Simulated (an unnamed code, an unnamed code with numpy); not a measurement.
# Band extrema and thermoelectric coefficients of La2O3, part 3 of 3

How do electrons and holes move in La2O3? Find the band edges, their curvature and the transport coefficients against doping.

unnamed code; DFT PBEsol, scalar-relativistic, plane waves, PAW; PAW set soft_1.

So far. Step 5 (Band mesh and path): On this path the gap is indirect, 3.77 eV, with the valence top between H and A and the conduction bottom at K. The least direct gap is 3.86 eV. Step 8 (Curvature at the band edges): The refined gap is 3.772 eV, 6 meV under the value on the ground-state mesh, which misses an extremum. Spin–orbit coupling is left out, and with these heavy atoms it can move the edges and change the masses.

## 9. Boltzmann transport at constant relaxation time

Boltzmann transport with one relaxation time: doping only moves the chemical potential, and τ drops out of the Seebeck and Hall coefficients.

This step: DFT PBEsol, scalar-relativistic, plane waves, PAW; PAW set soft_1 (unnamed code with numpy post-processing).

Numbers from this step:

| Item | Value |
| --- | --- |
| hole density-of-states mass at 300 K | 8.92 m_e, all valleys |
| electron density-of-states mass at 300 K | 4.04 m_e, all valleys; rough where light |
| gap used | 3.772 eV |

Rigid bands, constant relaxation time; rows that the mesh does not resolve are left out; y agrees with x. Transport, by row, the first 40 of 48 rows:

| T (K) | doping (cm^-3, + holes) | mu - E_VBM (eV) | S x (uV/K) | S z (uV/K) | sigma/tau x (1/(Ω m s)) | sigma/tau z (1/(Ω m s)) | kappa_e/tau x (W/(m K s)) | kappa_e/tau z (W/(m K s)) | S² sigma/tau x (W/(m K² s)) | S² sigma/tau z (W/(m K² s)) | R_H, B along z (cm³/C) | Lorenz number (1e-8 V²/K²) | conductivity mass (m_e) | minority/majority carriers | mean S with tau ~ 1/DOS (uV/K) |
| --- | --- | --- | --- | --- | --- | --- | --- | --- | --- | --- | --- | --- | --- | --- | --- |
| 300 | -1.00e21 | 3.839 | -115.8 | -138 | 9.59e18 | 2.66e19 | 5.05e13 | 1.44e14 | 1.29e11 | 5.06e11 | -0.00326 | 1.79 | 1.85 | 2.20e-65 | -104.3 |
| 300 | -3.00e20 | 3.79 | -203.1 | -231.9 | 3.29e18 | 7.99e18 | 1.61e13 | 4.23e13 | 1.35e11 | 4.30e11 | -0.015 | 1.7 | 1.74 | 4.70e-64 | -166.8 |
| 300 | -1.00e20 | 3.757 | -290.4 | -322.3 | 1.15e18 | 2.65e18 | 5.55e12 | 1.41e13 | 9.73e10 | 2.76e11 | -0.0491 | 1.69 | 1.7 | 5.20e-63 | -240.9 |
| 300 | -3.00e19 | 3.724 | -390.9 | -424.2 | 3.53e17 | 7.94e17 | 1.69e12 | 4.24e12 | 5.40e10 | 1.43e11 | -0.169 | 1.69 | 1.69 | 6.30e-62 | -335.3 |
| 300 | -1.00e19 | 3.695 | -484.6 | -518.3 | 1.19e17 | 2.64e17 | 5.68e11 | 1.41e12 | 2.78e10 | 7.10e10 | -0.51 | 1.7 | 1.69 | 5.80e-61 | -427.1 |
| 300 | -3.00e18 | 3.663 | -588 | -621.9 | 3.56e16 | 7.93e16 | 1.71e11 | 4.25e11 | 1.23e10 | 3.07e10 | -1.71 | 1.7 | 1.68 | 6.40e-60 | -529.8 |
| 300 | -1.00e18 | 3.635 | -682.5 | -716.5 | 1.19e16 | 2.64e16 | 5.70e10 | 1.42e11 | 5.54e9 | 1.36e10 | -5.12 | 1.7 | 1.68 | 5.80e-59 | -624.2 |
| 300 | -1.00e17 | 3.575 | -880.9 | -914.9 | 1.19e15 | 2.64e15 | 5.70e9 | 1.42e10 | 9.23e8 | 2.21e9 | -51.2 | 1.7 | 1.68 | 5.80e-57 | -822.4 |
| 300 | 1.00e17 | 0.2277 | 934.5 | 968.9 | 9.04e14 | 2.16e15 | 3.61e9 | 9.59e9 | 7.90e8 | 2.03e9 | 30.1 | 1.41 | 2.13 | 5.80e-57 | 916.5 |
| 300 | 1.00e18 | 0.1681 | 736.1 | 770.5 | 9.04e15 | 2.16e16 | 3.61e10 | 9.59e10 | 4.90e9 | 1.28e10 | 3.01 | 1.41 | 2.13 | 5.80e-59 | 718.1 |
| 300 | 3.00e18 | 0.1397 | 641.4 | 675.8 | 2.71e16 | 6.49e16 | 1.08e11 | 2.88e11 | 1.12e10 | 2.97e10 | 1 | 1.41 | 2.13 | 6.50e-60 | 623.4 |
| 300 | 1.00e19 | 0.1085 | 537.7 | 572.1 | 9.03e16 | 2.16e17 | 3.61e11 | 9.60e11 | 2.61e10 | 7.08e10 | 0.301 | 1.41 | 2.13 | 5.80e-61 | 519.8 |
| 300 | 3.00e19 | 0.0798 | 443.2 | 477.5 | 2.70e17 | 6.49e17 | 1.08e12 | 2.88e12 | 5.30e10 | 1.48e11 | 0.0996 | 1.42 | 2.13 | 6.40e-62 | 425.5 |
| 300 | 1.00e20 | 0.0478 | 340 | 374.1 | 8.89e17 | 2.16e18 | 3.62e12 | 9.63e12 | 1.03e11 | 3.03e11 | 0.0293 | 1.43 | 2.15 | 5.50e-63 | 323 |
| 300 | 3.00e20 | 0.0169 | 247 | 280.3 | 2.58e18 | 6.48e18 | 1.09e13 | 2.91e13 | 1.57e11 | 5.09e11 | 0.00924 | 1.46 | 2.18 | 5.60e-64 | 231.5 |
| 300 | 1.00e21 | -0.0232 | 149.3 | 179.3 | 7.68e18 | 2.13e19 | 3.73e13 | 9.95e13 | 1.71e11 | 6.86e11 | 0.00224 | 1.58 | 2.3 | 3.60e-65 | 136 |
| 600 | -1.00e21 | 3.809 | -174.9 | -194.8 | 8.23e18 | 2.53e19 | 7.27e13 | 2.28e14 | 2.52e11 | 9.59e11 | -0.00241 | 1.49 | 2.03 | 2.00e-32 | -167.9 |
| 600 | -3.00e20 | 3.733 | -273.8 | -296.8 | 2.65e18 | 7.68e18 | 2.19e13 | 6.68e13 | 1.98e11 | 6.76e11 | -0.0105 | 1.42 | 1.96 | 2.90e-31 | -258.6 |
| 600 | -1.00e20 | 3.672 | -366.9 | -390.9 | 9.02e17 | 2.57e18 | 7.34e12 | 2.21e13 | 1.21e11 | 3.92e11 | -0.0337 | 1.4 | 1.93 | 2.80e-30 | -348.1 |
| 600 | -3.00e19 | 3.608 | -470 | -494.5 | 2.73e17 | 7.70e17 | 2.21e12 | 6.62e12 | 6.03e10 | 1.88e11 | -0.115 | 1.4 | 1.93 | 3.20e-29 | -449.8 |
| 600 | -1.00e19 | 3.551 | -564.5 | -589.1 | 9.11e16 | 2.57e17 | 7.36e11 | 2.21e12 | 2.90e10 | 8.91e10 | -0.348 | 1.4 | 1.93 | 2.90e-28 | -543.9 |
| 600 | -3.00e18 | 3.489 | -668.2 | -692.8 | 2.74e16 | 7.71e16 | 2.21e11 | 6.61e11 | 1.22e10 | 3.70e10 | -1.16 | 1.39 | 1.92 | 3.20e-27 | -647.5 |
| 600 | -1.00e18 | 3.432 | -762.8 | -787.5 | 9.12e15 | 2.57e16 | 7.36e10 | 2.20e11 | 5.31e9 | 1.59e10 | -3.49 | 1.39 | 1.92 | 2.90e-26 | -742.1 |
| 600 | -1.00e17 | 3.313 | -961.3 | -985.9 | 9.12e14 | 2.57e15 | 7.36e9 | 2.20e10 | 8.43e8 | 2.50e9 | -34.9 | 1.39 | 1.92 | 2.90e-24 | -940.5 |
| 600 | 1.00e17 | 0.5111 | 1029 | 1031 | 6.24e14 | 1.77e15 | 6.24e9 | 1.20e10 | 6.60e8 | 1.88e9 | 40.6 | 1.35 | 2.8 | 2.90e-24 | 989.5 |
| 600 | 1.00e18 | 0.392 | 830.6 | 832.7 | 6.24e15 | 1.77e16 | 6.24e10 | 1.20e11 | 4.30e9 | 1.23e10 | 4.06 | 1.35 | 2.8 | 2.90e-26 | 791 |
| 600 | 3.00e18 | 0.3352 | 736 | 738 | 1.87e16 | 5.31e16 | 1.87e11 | 3.60e11 | 1.01e10 | 2.89e10 | 1.35 | 1.35 | 2.8 | 3.20e-27 | 696.4 |
| 600 | 1.00e19 | 0.2729 | 632.3 | 634.3 | 6.23e16 | 1.77e17 | 6.24e11 | 1.20e12 | 2.49e10 | 7.12e10 | 0.406 | 1.35 | 2.8 | 2.90e-28 | 592.7 |
| 600 | 3.00e19 | 0.2159 | 537.7 | 539.6 | 1.87e17 | 5.31e17 | 1.87e12 | 3.60e12 | 5.40e10 | 1.55e11 | 0.136 | 1.35 | 2.81 | 3.20e-29 | 498 |
| 600 | 1.00e20 | 0.153 | 434.5 | 435.9 | 6.19e17 | 1.76e18 | 6.25e12 | 1.20e13 | 1.17e11 | 3.35e11 | 0.0408 | 1.36 | 2.82 | 2.90e-30 | 394.5 |
| 600 | 3.00e20 | 0.0944 | 341.4 | 341.4 | 1.83e18 | 5.25e18 | 1.87e13 | 3.60e13 | 2.13e11 | 6.12e11 | 0.0138 | 1.38 | 2.85 | 3.10e-31 | 300.5 |
| 600 | 1.00e21 | 0.026 | 243.2 | 238.3 | 5.80e18 | 1.70e19 | 6.23e13 | 1.20e14 | 3.43e11 | 9.65e11 | 0.00441 | 1.42 | 2.96 | 2.50e-32 | 198.9 |
| 900 | -1.00e21 | 3.767 | -209.3 | -224.8 | 7.27e18 | 2.38e19 | 8.42e13 | 2.71e14 | 3.19e11 | 1.20e12 | -0.00171 | 1.27 | 2.21 | 3.00e-21 | -203.5 |
| 900 | -3.00e20 | 3.66 | -311.1 | -328.6 | 2.29e18 | 7.24e18 | 2.53e13 | 8.02e13 | 2.21e11 | 7.81e11 | -0.00734 | 1.23 | 2.15 | 4.00e-20 | -302.5 |
| 900 | -1.00e20 | 3.571 | -405.2 | -423.2 | 7.73e17 | 2.42e18 | 8.43e12 | 2.66e13 | 1.27e11 | 4.34e11 | -0.0235 | 1.22 | 2.13 | 3.70e-19 | -395.4 |
| 900 | -3.00e19 | 3.477 | -508.7 | -527 | 2.33e17 | 7.28e17 | 2.53e12 | 7.98e12 | 6.03e10 | 2.02e11 | -0.0802 | 1.21 | 2.12 | 4.20e-18 | -498.5 |
| 900 | -1.00e19 | 3.391 | -603.3 | -621.6 | 7.78e16 | 2.43e17 | 8.44e11 | 2.66e12 | 2.83e10 | 9.37e10 | -0.242 | 1.21 | 2.12 | 3.80e-17 | -593 |
| 900 | -3.00e18 | 3.298 | -707.1 | -725.4 | 2.34e16 | 7.28e16 | 2.53e11 | 7.98e11 | 1.17e10 | 3.83e10 | -0.809 | 1.21 | 2.12 | 4.30e-16 | -696.7 |
| 900 | -1.00e18 | 3.212 | -801.7 | -820.1 | 7.79e15 | 2.43e16 | 8.44e10 | 2.66e11 | 5.00e9 | 1.63e10 | -2.43 | 1.21 | 2.12 | 3.80e-15 | -791.3 |
| 900 | -1.00e17 | 3.034 | -1000 | -1018 | 7.79e14 | 2.43e15 | 8.44e9 | 2.66e10 | 7.79e8 | 2.52e9 | -24.3 | 1.21 | 2.12 | 3.80e-13 | -989.8 |

Mean of the diagonal. The Seebeck coefficient by p-type doping:

| p-type doping (cm^-3) | 300 K (μV/K) | 600 K (μV/K) | 900 K (μV/K) |
| --- | --- | --- | --- |
| 1.0e17 | 946 | 1030 | 1081 |
| 1.0e18 | 748 | 831 | 883 |
| 3.0e18 | 653 | 737 | 788 |
| 1.0e19 | 549 | 633 | 685 |
| 3.0e19 | 455 | 538 | 590 |
| 1.0e20 | 351 | 435 | 486 |
| 3.0e20 | 258 | 341 | 392 |
| 1.0e21 | 159 | 242 | 291 |

The density of states has structure finer than the step of the table below, so its rows give means over 0.2 eV, whole bins alone (the curve runs from -1.5 to 5.26 eV). Peaks (eV: height): -1.30: 6.45, -0.58: 11.8, -0.34: 12.1, 4.38: 4.82, 4.62: 8.83, 5.22: 14.4.

Table of density of states by energy, zero at the valence-band maximum; means over each step:

| energy (eV) | density of states (states/eV/cell) |
| --- | --- |
| -1.4 | 6.03 |
| -1.2 | 5.63 |
| -1.0 | 4.28 |
| -0.8 | 4.73 |
| -0.6 | 8.96 |
| -0.4 | 10.2 |
| -0.2 | 7.66 |
| 0.0 | 1.53 |
| 0.2 | 0 |
| 0.4 | 0 |
| 0.6 | 0 |
| 0.8 | 0 |
| 1.0 | 0 |
| 1.2 | 0 |
| 1.4 | 0 |
| 1.6 | 0 |
| 1.8 | 0 |
| 2.0 | 0 |
| 2.2 | 0 |
| 2.4 | 0 |
| 2.6 | 0 |
| 2.8 | 0 |
| 3.0 | 0 |
| 3.2 | 0 |
| 3.4 | 0 |
| 3.6 | 0 |
| 3.8 | 0.983 |
| 4.0 | 2.40 |
| 4.2 | 2.65 |
| 4.4 | 3.73 |
| 4.6 | 6.68 |
| 4.8 | 5.78 |
| 5.0 | 8.07 |

Settings: bands on 12×12×8 points, 755 star functions (5 a point), sums on 72×72×40; no shift of the gap.

The thermal density-of-states mass of electrons, 4.0 mₑ, differs from 2.1 mₑ from the curvature and the valley count: further valleys within a few kT add their states.

## 10. Summary of results

```
gap                                                      : 3.772 eV, indirect
valence-band maximum                                     : k = (0.25, 0.25, -0.5)
conduction-band minimum                                  : K
electron masses (mₑ)                                     : 1.32, 1.35, 1.35
electron valleys                                         : 2
hole masses (mₑ)                                         : 1.08, 1.3, 4.12
hole valleys                                             : 6
Seebeck coefficient at 300 K, n-type 1e19 cm⁻³ (x, y, z) : -485, -485, -518 µV/K
Seebeck coefficient at 300 K, p-type 1e19 cm⁻³ (x, y, z) : 538, 538, 572 µV/K
```

La2O3 has an indirect gap of 3.77 eV at this level, from k = (0.25, 0.25, -0.5) to K, with conductivity masses of 1.3 mₑ (from the curvature) for electrons and 1.6 mₑ for holes. The thermal electron mass at 300 K is 1.7 mₑ, far from the curvature value, so the band is not a simple parabola over kT or further valleys take part. The conduction valley is nearly isotropic. A second conduction valley lies only 0.019 eV higher, about kT at 300 K or less and within the error of the functional, so it shares the electrons and the place of the minimum is not settled. At 1e20 cm⁻³ and 300 K the power factor over τ is about equal for electrons and holes. Between 1e17 and 1e18 cm⁻³ the Seebeck coefficient of holes falls by 198 µV/K, the (k/e) ln 10 = 198 µV/K a decade of a non-degenerate gas. At 300 K and 1e18 cm⁻³ the holes give a Lorenz number of 1.41e-8 V²/K², against 1.86e-8 for one parabolic band: bands that are flat along one direction or narrow against kT pull it down (1.49e-8 in two dimensions). The order of the valleys is fragile: by their volume potentials in PBEsol the M valley drops below the K valley at a volume change of about -3.0 %. Semilocal functionals usually give gaps that are too small, and light masses that are too light along with them. Spin–orbit coupling is left out, which can shift and split bands of the heavier elements. The PAW files were made for PBE, whichever functional acts on the valence electrons.

Measured cost of this study's runs, whether or not they are used above (unnamed code, PBEsol, La2O3, 5 atoms, k-mesh 6×6×4, cutoff 600 eV), all on 4 threads of Arm Neoverse V2, shared host:

| run | dense mesh | runs | wall time |
| --- | --- | --- | --- |
| SCF | – | 1 | 2.2 s |
| cell relaxation | – | 2 | 7.2 to 13 s each |
| SCF, dense-mesh levels and bands, from a saved state | 12×12×8 | 1 | 7.8 s |
| SCF and states at listed k-points, from a saved state | – | 3 | 2.2 to 12 s each |

Each time is that of one step. Some steps read the files of earlier runs, which need not all be listed here.

[Launcher and loader lines and one remark on files are left out of these logs.]

[Logs are printed without paths, hosts, clocks, repeated set-up lines and the standing remarks that a program may print on its own settings, such as how far it seeks lower states.]

[Hosts, paths, dates, database ids (printed as entryN), source tags and the programs' standing remarks are cut or masked in the printed files.]
